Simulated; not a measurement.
**SnP (Fm-3m): from the cell to its phonons**

How does SnP (Fm-3m) vibrate, and is this structure a minimum?

Program: an electronic-structure code. Level of theory: DFT PBEsol, scalar-relativistic, plane waves, PAW; PAW set soft_1. Results are calculated unless marked as measured.

### Step 1. The starting structure

The structure is cubic, space group Fm-3m (No. 225). Conventional cell: a = 5.559 Å, b = 5.559 Å, c = 5.559 Å, α = 90.00°, β = 90.00°, γ = 90.00°. Nearest to Sn lie 6 P at 2.78 Å. Nearest to P lie 6 Sn at 2.78 Å. Farther neighbours are not listed.

### Step 2. Relaxation

Harmonic phonons are second derivatives at a point where the forces vanish, and they are wanted at zero stress, so atoms and cell are relaxed first.

input.yaml reads:

```yaml
crystal:
  lattice:
    - [0.0, 2.7793363473, 2.7793363473]
    - [2.7793363473, 0.0, 2.7793363473]
    - [2.7793363473, 2.7793363473, 0.0]
  atoms:
    - { symbol: Sn, position: [0.5, 0.5, 0.5] }
    - { symbol: P, position: [0.0, 0.0, 0.0] }
kpoints:
  mp_grid: { grid: [14, 14, 14] }
hamiltonian:
  xc: pbesol
  pseudopotentials: { kind: paw, paw: { folder: soft_1 }, xc_functional: pbe }
scf:
  occupations: { method: gaussian, width: 0.1 }
output:
  forces: true
  stress: true
  eigenvalues: true
  write_density: true
  write_potential: true
  elf: true
  volumetric_format: npy
relax:
  adjacent_minimum: "off"
  f_tol: 0.005
  max_steps: 80
  cell: { stress_tol: 0.05 }
```

Started as:

```
$ dft run input.yaml --threads 4 --pin off --max-ram 10240MiB --backend cpu --events-out ev --progress --plain --runs-dir out
```

Numbers of over 12 decimals in the logs are rounded to 6 here.

What it wrote:

```text
Engine: dft, aarch64-unknown-linux-gnu
Pseudopotentials: kind: paw
Pseudopotential: Sn, paw, valence charge 14, recommended cutoff 420 eV (normal), soft_1/Sn.paw
Pseudopotential: P, paw, valence charge 5, recommended cutoff 420 eV (normal), soft_1/P.paw
Functional definition: PBEsol
  exchange = pbesol_x
  correlation = pbesol_c
Crystal: 2 atoms, lattice volume = 42.939 Å³
Basis set: ecut = 420 eV, 869 PW (Γ), exchange–correlation on 54×54×54 points (8 copies of the dense FFT grid, shifted against one another)
Bands: 14, of which v1, the nominal top of the filled ones, is band 10 counted from 1 (9 counted from 0)
Symmetry: 48 space group operations
Space group: Fm-3m (ITA 225), of the structure as read, at distance tolerance 3.5e-5 Å
k-points: 104 of 2744
Non-local potential: Sn, projectors of the file, l = 0: 2, l = 1: 2, l = 2: 2, l = 3: 1
Non-local potential: P, projectors of the file, l = 0: 2, l = 1: 2, l = 2: 1
PAW form: soft (Blöchl's): semilocal exchange-correlation on the pseudo side does not see the compensation charge
PAW frozen core: Sn, regenerated for the run's functional, and the local potential with it (the file was generated under x = pbe(κ = 0.804, μ = 0.219515), c = pbe(β = 0.066725))
PAW frozen core: P, regenerated for the run's functional, and the local potential with it (the file was generated under x = pbe(κ = 0.804, μ = 0.219515), c = pbe(β = 0.066725))
PAW one-centre angular grid: Sn, 590 points (default); XC on 64 Gauss nodes
PAW one-centre angular grid: P, 110 points (default); XC on 64 Gauss nodes
Initial density: superposition of atomic densities (chi_scale 0.1, normalization cell, long waves kept (reshape's long-wave potential 0.00 eV rms))
Initial wavefunctions: pseudopotential atomic-orbital guess
Functional: x = pbesol(κ = 0.804, μ = 0.123457), c = pbesol(β = 0.046)
SCF iter   1: F=—  HF=-6690.116944 eV  |F-HF|=—  |Δ(HF+E_count)|=         —  Δρ=2.30e-2  dr2=3.50e-1  ethr=3.10e-3  ⟨swp⟩=6.2  Hψ=9448  notcnv=0
preconditioner: auto → none  [insulator: Δε(μ)=0.101 eV  Ē_g=18.007 eV  σ=0.100 eV  W_gap=0.51  n_scr=14 (ndim 8)  ℏωp=24.7 eV  f_vac=0.000  D(μ)=0.41/eV (n_scr^D=0)  ε∞_Penn≈2.9]
SCF iter   2: F=—  HF=-6690.027644 eV  |F-HF|=—  |Δ(HF+E_count)|=   8.93e-2  Δρ=1.04e-2  dr2=3.60e-2  ethr=1.84e-3  ⟨swp⟩=3.2  Hψ=3220  notcnv=0  defer=35
SCF iter   3: F=—  HF=-6690.021750 eV  |F-HF|=—  |Δ(HF+E_count)|=   5.89e-3  Δρ=4.87e-3  dr2=6.62e-3  ethr=1.90e-4  ⟨swp⟩=2.3  Hψ=1826  notcnv=0  defer=35
SCF iter   4: F=—  HF=-6690.021522 eV  |F-HF|=—  |Δ(HF+E_count)|=   2.28e-4  Δρ=4.22e-4  dr2=5.51e-5  ethr=3.48e-5  ⟨swp⟩=1.0  Hψ=1427  notcnv=0  defer=35
SCF iter   5: F=—  HF=-6690.021525 eV  |F-HF|=—  |Δ(HF+E_count)|=   3.44e-6  Δρ=5.61e-5  dr2=8.63e-7  ethr=2.90e-7  ⟨swp⟩=2.1  Hψ=2429  notcnv=0  defer=35
SCF iter   6: F=-6690.021526 eV  HF=-6690.021526 eV  |F-HF|=1.39e-8  |Δ(HF+E_count)|=   4.45e-7  Δρ=1.23e-5  dr2=4.30e-8  ethr=5.26e-10  ⟨swp⟩=14.8  Hψ=12199  notcnv=0
SCF 1 converged in 6 iterations: F = -6690.021526 eV  dr2 = 4.30e-8
  greatest PAW one-centre occupation: 0.992 electrons in one spin orbital (limit 2), on the Sn atom at site 0 (counted from 0), in its partial waves of l = 2
relax step   1: F+E_penalty+E_count = -6690.02152562 eV  Δ(F+E_penalty+E_count) = +0.000e0 eV  max|allowed force component| = 2.570e-29 eV/Å  Δτ_max = 0.0000 Å  P = -1.966 GPa  Ω = 42.939 Å³  (6 SCF iters, dr2 threshold 1.00e-7 eV, accepted)
Crystal: 2 atoms, lattice volume = 40.988 Å³
Basis set: ecut = 420 eV, 821 PW (Γ), exchange–correlation on 54×54×54 points (8 copies of the dense FFT grid, shifted against one another)
Initial density: handed on by an earlier stage of this run
Initial wavefunctions: those handed on with the density
iter 1 solved again at ethr=1.02e-5 eV; its pass at ethr=3.10e-3 eV (dr2=1.94e-3 eV) is discarded
SCF iter   1: F=—  HF=-6690.023312 eV  |F-HF|=—  |Δ(HF+E_count)|=         —  Δρ=1.75e-3  dr2=2.01e-3  ethr=1.02e-5  ⟨swp⟩=2.0  Hψ=11134  notcnv=0
preconditioner: auto → none  [insulator: Δε(μ)=0.103 eV  Ē_g=18.535 eV  σ=0.100 eV  W_gap=0.53  n_scr=14 (ndim 8)  ℏωp=25.3 eV  f_vac=0.000  D(μ)=0.40/eV (n_scr^D=0)  ε∞_Penn≈2.9]
SCF iter   2: F=—  HF=-6690.022855 eV  |F-HF|=—  |Δ(HF+E_count)|=   4.57e-4  Δρ=6.69e-4  dr2=1.74e-4  ethr=1.02e-5  ⟨swp⟩=2.0  Hψ=1856  notcnv=0
SCF iter   3: F=—  HF=-6690.022858 eV  |F-HF|=—  |Δ(HF+E_count)|=   2.79e-6  Δρ=3.08e-4  dr2=3.37e-5  ethr=9.13e-7  ⟨swp⟩=2.3  Hψ=2120  notcnv=0
SCF iter   4: F=—  HF=-6690.022864 eV  |F-HF|=—  |Δ(HF+E_count)|=   6.18e-6  Δρ=3.31e-5  dr2=3.91e-7  ethr=1.77e-7  ⟨swp⟩=1.1  Hψ=1477  notcnv=0
SCF iter   5: F=-6690.022865 eV  HF=-6690.022865 eV  |F-HF|=3.15e-9  |Δ(HF+E_count)|=   1.83e-7  Δρ=4.44e-6  dr2=4.07e-9  ethr=1.05e-9  ⟨swp⟩=12.3  Hψ=11392  notcnv=0
SCF 2 converged in 5 iterations: F = -6690.022865 eV  dr2 = 4.07e-9
relax step   2: F+E_penalty+E_count = -6690.02286453 eV  Δ(F+E_penalty+E_count) = -1.339e-3 eV  max|allowed force component| = 5.588e-29 eV/Å  Δτ_max = 0.0000 Å  P = +1.935 GPa  Ω = 40.988 Å³  energy of the carried Pulay correction = +1.241e-4 eV  (5 SCF iters, dr2 threshold 2.00e-7 eV, accepted)
Crystal: 2 atoms, lattice volume = 41.933 Å³
iter 1 solved again at ethr=2.32e-6 eV; its pass at ethr=3.10e-3 eV (dr2=4.41e-4 eV) is discarded
SCF iter   1: F=—  HF=-6690.028264 eV  |F-HF|=—  |Δ(HF+E_count)|=         —  Δρ=8.79e-4  dr2=5.34e-4  ethr=2.32e-6  ⟨swp⟩=3.9  Hψ=11626  notcnv=0
preconditioner: auto → none  [insulator: Δε(μ)=0.158 eV  Ē_g=18.451 eV  σ=0.100 eV  W_gap=0.72  n_scr=14 (ndim 8)  ℏωp=25.0 eV  f_vac=0.000  D(μ)=0.38/eV (n_scr^D=0)  ε∞_Penn≈2.8]
SCF iter   2: F=—  HF=-6690.028162 eV  |F-HF|=—  |Δ(HF+E_count)|=   1.01e-4  Δρ=4.12e-4  dr2=1.06e-4  ethr=2.32e-6  ⟨swp⟩=1.0  Hψ=1466  notcnv=0
SCF iter   3: F=—  HF=-6690.028152 eV  |F-HF|=—  |Δ(HF+E_count)|=   1.05e-5  Δρ=3.14e-5  dr2=2.66e-7  ethr=5.60e-7  ⟨swp⟩=2.0  Hψ=1756  notcnv=0
iter 4 did not close the SCF: its close was put off for the readings that it lacked (scf_convergence_deferred on its scf_iter line)
SCF iter   4: F=-6690.028152 eV  HF=-6690.028152 eV  |F-HF|=6.78e-9  |Δ(HF+E_count)|=   3.70e-7  Δρ=4.12e-6  dr2=7.52e-9  ethr=1.40e-9  ⟨swp⟩=2.8  Hψ=2633  notcnv=0
iter 5 did not close the SCF: its close was put off for the readings that it lacked (scf_convergence_deferred on its scf_iter line)
SCF iter   5: F=-6690.028152 eV  HF=-6690.028152 eV  |F-HF|=3.23e-10  |Δ(HF+E_count)|=   3.29e-9  Δρ=1.14e-6  dr2=3.61e-10  ethr=3.96e-11  ⟨swp⟩=2.0  Hψ=2441  notcnv=0
SCF iter   6: F=-6690.028152 eV  HF=-6690.028152 eV  |F-HF|=1.82e-12  |Δ(HF+E_count)|=  1.15e-10  Δρ=2.01e-7  dr2=6.40e-12  ethr=1.90e-12  ⟨swp⟩=6.9  Hψ=8973  notcnv=0
SCF 3 converged in 6 iterations: F = -6690.028152 eV  dr2 = 6.40e-12
relax step   3: F+E_penalty+E_count = -6690.02815233 eV  Δ(F+E_penalty+E_count) = -5.288e-3 eV  max|allowed force component| = 1.387e-29 eV/Å  Δτ_max = 0.0000 Å  P = -0.081 GPa  Ω = 41.933 Å³  energy of the carried Pulay correction = +6.327e-5 eV  (6 SCF iters, dr2 threshold 2.00e-7 eV, accepted)
[...]
relax step   4: F+E_penalty+E_count = -6690.02816498 eV  Δ(F+E_penalty+E_count) = -1.265e-5 eV  max|allowed force component| = 5.243e-30 eV/Å  Δτ_max = 0.0000 Å  P = -0.003 GPa  Ω = 41.894 Å³  energy of the carried Pulay correction = +6.574e-5 eV  (6 SCF iters, accepted)
Initial wavefunctions: pseudopotential atomic-orbital guess (no wavefunctions were taken with the density)
iter 1 solved again at ethr=2.98e-7 eV; its pass at ethr=3.10e-3 eV (dr2=5.66e-5 eV) is discarded
SCF iter   1: F=—  HF=-6690.028099 eV  |F-HF|=—  |Δ(HF+E_count)|=         —  Δρ=1.32e-5  dr2=1.08e-8  ethr=2.98e-7  ⟨swp⟩=4.0  Hψ=14061  notcnv=0
eigensolver tolerance schedule: the retry pair's looser diagonalisation over-reported the residual by 5238.48 of it (diagonalisation noise at 1.02 of the residual, at the tolerance the schedule requests for it); recorded, not acted on — ethr = c·dr2/N_el stays at c = 1.0e-1
preconditioner: auto → none  [insulator: Δε(μ)=0.160 eV  Ē_g=18.448 eV  σ=0.100 eV  W_gap=0.72  n_scr=14 (ndim 8)  ℏωp=25.0 eV  f_vac=0.000  D(μ)=0.38/eV (n_scr^D=0)  ε∞_Penn≈2.8]
SCF iter   2: F=—  HF=-6690.028105 eV  |F-HF|=—  |Δ(HF+E_count)|=   6.23e-6  Δρ=6.56e-6  dr2=2.73e-9  ethr=5.69e-11  ⟨swp⟩=3.1  Hψ=2878  notcnv=0
SCF iter   3: F=—  HF=-6690.028105 eV  |F-HF|=—  |Δ(HF+E_count)|=   4.30e-9  Δρ=7.51e-7  dr2=7.76e-11  ethr=1.44e-11  ⟨swp⟩=2.1  Hψ=2413  notcnv=0
iter 4 did not close the SCF: its close was put off for the readings that it lacked (scf_convergence_deferred on its scf_iter line)
SCF iter   4: F=-6690.028105 eV  HF=-6690.028105 eV  |F-HF|=9.09e-13  |Δ(HF+E_count)|=  6.28e-11  Δρ=1.98e-7  dr2=7.40e-12  ethr=1.00e-12  ⟨swp⟩=1.1  Hψ=1473  notcnv=0
iter 5 did not close the SCF: its close was put off for the readings that it lacked (scf_convergence_deferred on its scf_iter line)
SCF iter   5: F=-6690.028105 eV  HF=-6690.028105 eV  |F-HF|=0.00e0  |Δ(HF+E_count)|=  3.64e-12  Δρ=5.89e-8  dr2=6.80e-13  ethr=1.00e-12  ⟨swp⟩=1.0  Hψ=1456  notcnv=0
iter 6 did not close the SCF: its close was put off for the readings that it lacked (scf_convergence_deferred on its scf_iter line)
SCF iter   6: F=-6690.028105 eV  HF=-6690.028105 eV  |F-HF|=9.09e-13  |Δ(HF+E_count)|=  1.82e-12  Δρ=1.56e-8  dr2=4.61e-14  ethr=1.00e-12  ⟨swp⟩=1.0  Hψ=1456  notcnv=0
iter 7 did not close the SCF: its close was put off for the readings that it lacked (scf_convergence_deferred on its scf_iter line)
SCF iter   7: F=-6690.028105 eV  HF=-6690.028105 eV  |F-HF|=1.82e-12  |Δ(HF+E_count)|=    0.00e0  Δρ=1.13e-9  dr2=2.90e-16  ethr=1.00e-12  ⟨swp⟩=1.0  Hψ=1456  notcnv=0
SCF iter   8: F=-6690.028105 eV  HF=-6690.028105 eV  |F-HF|=1.82e-12  |Δ(HF+E_count)|=  9.09e-13  Δρ=1.83e-10  dr2=1.60e-17  ethr=1.00e-12  ⟨swp⟩=4.4  Hψ=5746  notcnv=0
SCF 5 converged in 8 iterations: F = -6690.028105 eV  dr2 = 1.60e-17
relax step   5: F+E_penalty+E_count = -6690.02810480 eV  Δ(F+E_penalty+E_count) = +6.018e-5 eV  max|allowed force component| = 9.631e-30 eV/Å  Δτ_max = 0.0000 Å  P = -0.004 GPa  Ω = 41.894 Å³  stress off target by 4.43e-3 GPa  SCF on the basis re-selected at this cell (its energy is not comparable with the rows above)  (8 SCF iters)
basis re-selected at this cell: Δ(F+E_penalty+E_count) = +6.018e-5 eV, ΔP = -0.001 GPa vs the last step (what re-selecting the basis moved, of the pressure what is left beyond the Pulay correction that the steps carried, after the strain that the cell walked since its last selection, with what the two solves' SCF thresholds leave and, on support functions, any second-order correction that the steps lacked; it is no m [...]
SCF converged after 8 iterations
Free energy (F): -6690.028105 eV
Harris-Foulkes:  -6690.028105 eV  (|F-HF|=1.82e-12)
Internal energy: -6690.026205 eV  (E = F + TS)
E sigma→0 (E₀):  -6690.027155 eV
Entropy (-TS):   -0.001899 eV (-0.950 meV/atom)
Fermi energy:    10.597365 eV
--- Per-component energies (eV) ---
  E_band       = -63.263453
  E_kinetic    = 236.413100
  E_local      = -1089.029607  (includes V_loc(G=0)·N_el)
  E_nonlocal   = 179.720554
  E_hartree    = 541.477627
  E_xc         = -197.131390
  E_vxc        = -141.868200  (∫ρ·V_xc dr)
  E_paw        = -4839.344223  (= ΣΔE_a)
  E_vpaw       = -331.454845  (= ΣTr[D̂ρ^β])
  E_aug_tail   = 0.000292  (compensation charges beyond the density's cutoff)
  E_ewald      = -1522.463493
  E_core_change = 0.330936  (= ΣΔE_core)
  E_smearing   = -0.001899  (= −TS)
  E_closure    = -0.000000  (closes the sum)
  Σ components = -6690.028105   (vs F -6690.028105, Δ=0.00e0)
--- Forces (eV/Å), atoms counted from 1 ---
  atom   1  Sn     0.00000000     0.00000000     0.00000000
  atom   2  P     -0.00000000    -0.00000000    -0.00000000
  max |Σ_I F_I| component: 1.86e-29 eV/Å
--- Stress (GPa, compression-positive) ---
       -0.004430      -0.000000      -0.000000
       -0.000000      -0.004430      -0.000000
       -0.000000       0.000000      -0.004430
  P = ⅓ Tr σ = -0.0044 GPa (-0.044 kbar)
--- Band table (eV; the first three rows and the last of 104) ---
  k-point 0: bands = [... 6 lower, 8.9694, 9.2575, 9.2575, 9.2575, 16.2548, 16.2548, 16.2548, 16.6643]
  k-point 1: bands = [... 6 lower, 7.9380, 9.2623, 9.2623, 10.1570, 15.7174, 15.9333, 15.9333, 16.5518]
  k-point 2: bands = [... 6 lower, 6.7093, 9.2820, 9.2820, 10.9686, 14.9949, 14.9949, 15.0221, 16.8904]
  k-point 103: bands = [... 6 lower, 3.4500, 5.0683, 5.6255, 10.9740, 13.5340, 15.4982, 16.8907, 19.5951]
--- Relaxed structure (4 steps of the walk, 4 accepted, 1 SCFs on fresh bases) ---
  F+E_penalty+E_count = -6690.02810480 eV   max|allowed force component| = 9.631e-30 eV/Å   (the final SCF, on the basis selected at the relaxed cell)
  cell:  # Å, volume = 41.8944 Å³
    - [0, 2.756610, 2.756610]
    - [2.756610, 0, 2.756610]
    - [2.756610, 2.756610, 0]
  atoms:
    - { symbol: Sn, position: [0.5, 0.5, 0.5] }
    - { symbol: P, position: [0, 0, 0] }
```

Wall time 6 s (4 threads of Arm Neoverse V1, shared host); peak memory 0.37 GiB; 22 s of CPU time.

Step by step:

```tsv
step	energy less that of the first step (eV)	largest force component (eV/Å)	pressure (GPa)	volume (Å³)
1	0.0000	0.0000	-1.97	42.94
2	-0.0013	0.0000	1.93	40.99
3	-0.0066	0.0000	-0.08	41.93
4	-0.0066	0.0000	0.00	41.89
5*	-0.0066	0.0000	0.00	41.89
```

Relaxation steps marked * repeat the geometry before them on a plane-wave basis chosen anew for their cell, so energy and pressure can jump there.

The run keeps the 48 symmetry operations that it works with, so distortions that break them were not tested.

```tsv
conventional cell, symmetrised	before	after	change
a (Å)	5.559	5.513	-0.8 %
b (Å)	5.559	5.513	-0.8 %
c (Å)	5.559	5.513	-0.8 %
volume (Å³/atom)	21.47	20.95	-2.4 %
```

Final coordinates:

```
Sn P
1.0
     0.00000    2.75661    2.75661
     2.75661    0.00000    2.75661
     2.75661    2.75661    0.00000
Sn P
1 1
Direct
  0.50000 0.50000 0.50000
  0.00000 0.00000 0.00000
```

This step gave:

```yaml
pressure: -0.004430 GPa
volume_per_atom: 20.95 Å³
gap_on_the_k_mesh: 0 eV
```

Valence density in the ac plane of the conventional cell at fractional y = 0.000, with atoms of Sn and P within 0.2 Å of it. It is the smooth field of the valence electrons, not physical close to the nuclei.

Ten steps, logarithmic in the rise over the least value, from '0' (0 e/Å³) to '9' (11 e/Å³), each cell a mean:
```
233225899632333
332113576421233
321001232100122
210001222100012
431012333210124
863123333321257
985223312332379
984223323332369
752112333321246
321001232200022
221001222100012
331001344210123
333223687521233
133225899732332
```
Columns run along a (5.5 Å), rows up along c (5.5 Å), edges of the conventional cell, whose origin can differ from the input's. Atoms in or near the plane, at fractional coordinates: Sn at (0.50, 0.00), Sn at (0.00, 0.50), P at (0.00, 0.00), P at (0.50, 0.50).

ELF in the ac plane of the conventional cell at fractional y = 0.000, with atoms of Sn and P within 0.2 Å of it. It is the smooth field of the valence electrons, not physical close to the nuclei.

Ten even steps from '_' (0.00) to '@' (0.81), each cell a mean:
```
..**@@%%==--..____::--**@@%%--
%%@@%%**----::::::----==##@@%%
@@%%++--::--======--::::==##@@
++++--..::==**####++::..::==++
--------==##@@@@@@%%++--------
..::--==##@@%%++**@@%%++----..
____--==%%@@==__::%%@@**--..__
__..--==%%@@**..--@@@@**--::__
::----==**%%@@%%@@@@##==----::
====--::--**%%@@@@##==::::--==
##**==::..--++++++==::..--++##
@@@@##==----------------++%%@@
++%%@@##==--::....::--++%%@@##
__++@@%%==--______::--**@@%%..
```
Columns run along a (5.5 Å), rows up along c (5.5 Å), edges of the conventional cell, whose origin can differ from the input's. Atoms in or near the plane, at fractional coordinates: Sn at (0.50, 0.00), Sn at (0.00, 0.50), P at (0.00, 0.00), P at (0.50, 0.50).

Electrostatic potential energy in the ac plane of the conventional cell at fractional y = 0.000, with atoms of Sn and P within 0.2 Å of it. With pseudopotentials it is smooth inside the atoms' cores, unlike the true potential.

Ten even steps from '_' (-39 eV) to '@' (15 eV), each cell a mean:
```
__..**%%%%==++@@%%==**%%##--__
--++%%@@%%**======++%%@@%%**--
%%%%@@@@@@%%##**##%%@@@@@@%%%%
%%%%@@@@@@@@%%%%%%@@@@@@@@%%%%
++**%%@@@@%%##**##%%@@@@%%##++
**==++%%%%##--....++%%%%##==++
@@**==%%%%++______--##%%**==@@
@@++==%%%%**..____--%%%%**==%%
====**%%@@%%++--==##%%@@%%++==
**##%%@@@@@@%%%%%%%%@@@@@@%%##
%%%%@@@@@@@@%%%%%%%%@@@@@@@@%%
**##%%@@@@%%**==++##%%@@@@%%##
..--##%%%%++==**++==##%%%%++..
____++%%##==##@@@@==**%%##::__
```
Columns run along a (5.5 Å; values clipped at the 3rd and 97th percentile), rows up along c (5.5 Å), edges of the conventional cell, whose origin can differ from the input's. Atoms in or near the plane, at fractional coordinates: Sn at (0.50, 0.00), Sn at (0.00, 0.50), P at (0.00, 0.00), P at (0.50, 0.50).

In this step the volume went from 21.47 to 20.95 Å³/atom.

### Step 3. Relaxing to small forces for the phonons

Phonons need a cell at rest on their own settings, so the relaxation is repeated with tight tolerances on forces and stress on the k mesh and occupations of the first response run.

input.yaml reads:

```yaml
crystal:
  lattice:
    - [0.0, 2.7566101466, 2.7566101466]
    - [2.7566101466, 0.0, 2.7566101466]
    - [2.7566101466, 2.7566101466, 0.0]
  atoms:
    - { symbol: Sn, position: [0.5, 0.5, 0.5] }
    - { symbol: P, position: [0.0, 0.0, 0.0] }
kpoints:
  mp_grid: { grid: [16, 16, 16] }
hamiltonian:
  xc: pbesol
  pseudopotentials: { kind: paw, paw: { folder: soft_1 }, xc_functional: pbe }
scf:
  occupations: { method: methfessel_paxton, width: 0.2 }
output:
  forces: true
  stress: true
  eigenvalues: true
relax:
  adjacent_minimum: "off"
  f_tol: 0.001
  max_steps: 60
  cell: { stress_tol: 0.01 }
```

What it wrote:

```text
[...]
Crystal: 2 atoms, lattice volume = 41.894 Å³
Basis set: ecut = 420 eV, 869 PW (Γ), exchange–correlation on 54×54×54 points (8 copies of the dense FFT grid, shifted against one another)
Bands: 14, of which v1, the nominal top of the filled ones, is band 10 counted from 1 (9 counted from 0)
Symmetry: 48 space group operations
[...]
k-points: 145 of 4096
[...]
k-point 144: bands = [... 6 lower, 3.3847, 5.3347, 5.3347, 11.4276, 13.0458, 16.1900, 16.1900, 19.9712]
--- Relaxed structure (1 steps of the walk, 1 accepted, 1 SCFs on fresh bases) ---
[...]
cell:  # Å, volume = 41.8944 Å³
    - [0.0, 2.7566101466, 2.7566101466]
    - [2.7566101466, 0.0, 2.7566101466]
    - [2.7566101466, 2.7566101466, 0.0]
  atoms:
    - { symbol: Sn, position: [0.5, 0.5, 0.5] }
    - { symbol: P, position: [0.0, 0.0, 0.0] }
[key lines of the parts left out:]
SCF converged after 6 iterations
Free energy (F): -6690.019518 eV
Fermi energy:    10.565008 eV
P = ⅓ Tr σ = -0.0023 GPa (-0.023 kbar)
```

Wall time 3.3 s (4 threads); peak memory 0.39 GiB.

Little changed from the start: no atom moved by 0.005 Å and no cell edge by 0.1 %.

Numbers from this step:

```yaml
pressure: -0.002309 GPa
```

The forces vanish by symmetry and the pressure is -0.002 GPa, within the tolerances set. The cell now holds 20.95 Å³/atom.

(Part 1 of 2 ends here.)

[Logs are printed without paths, hosts, clocks, repeated set-up lines and the standing remarks that a program may print on its own settings, such as how far it seeks lower states.]

[Hosts, paths, dates, database ids (printed as entryN), source tags and the programs' standing remarks are cut or masked in the printed files.]
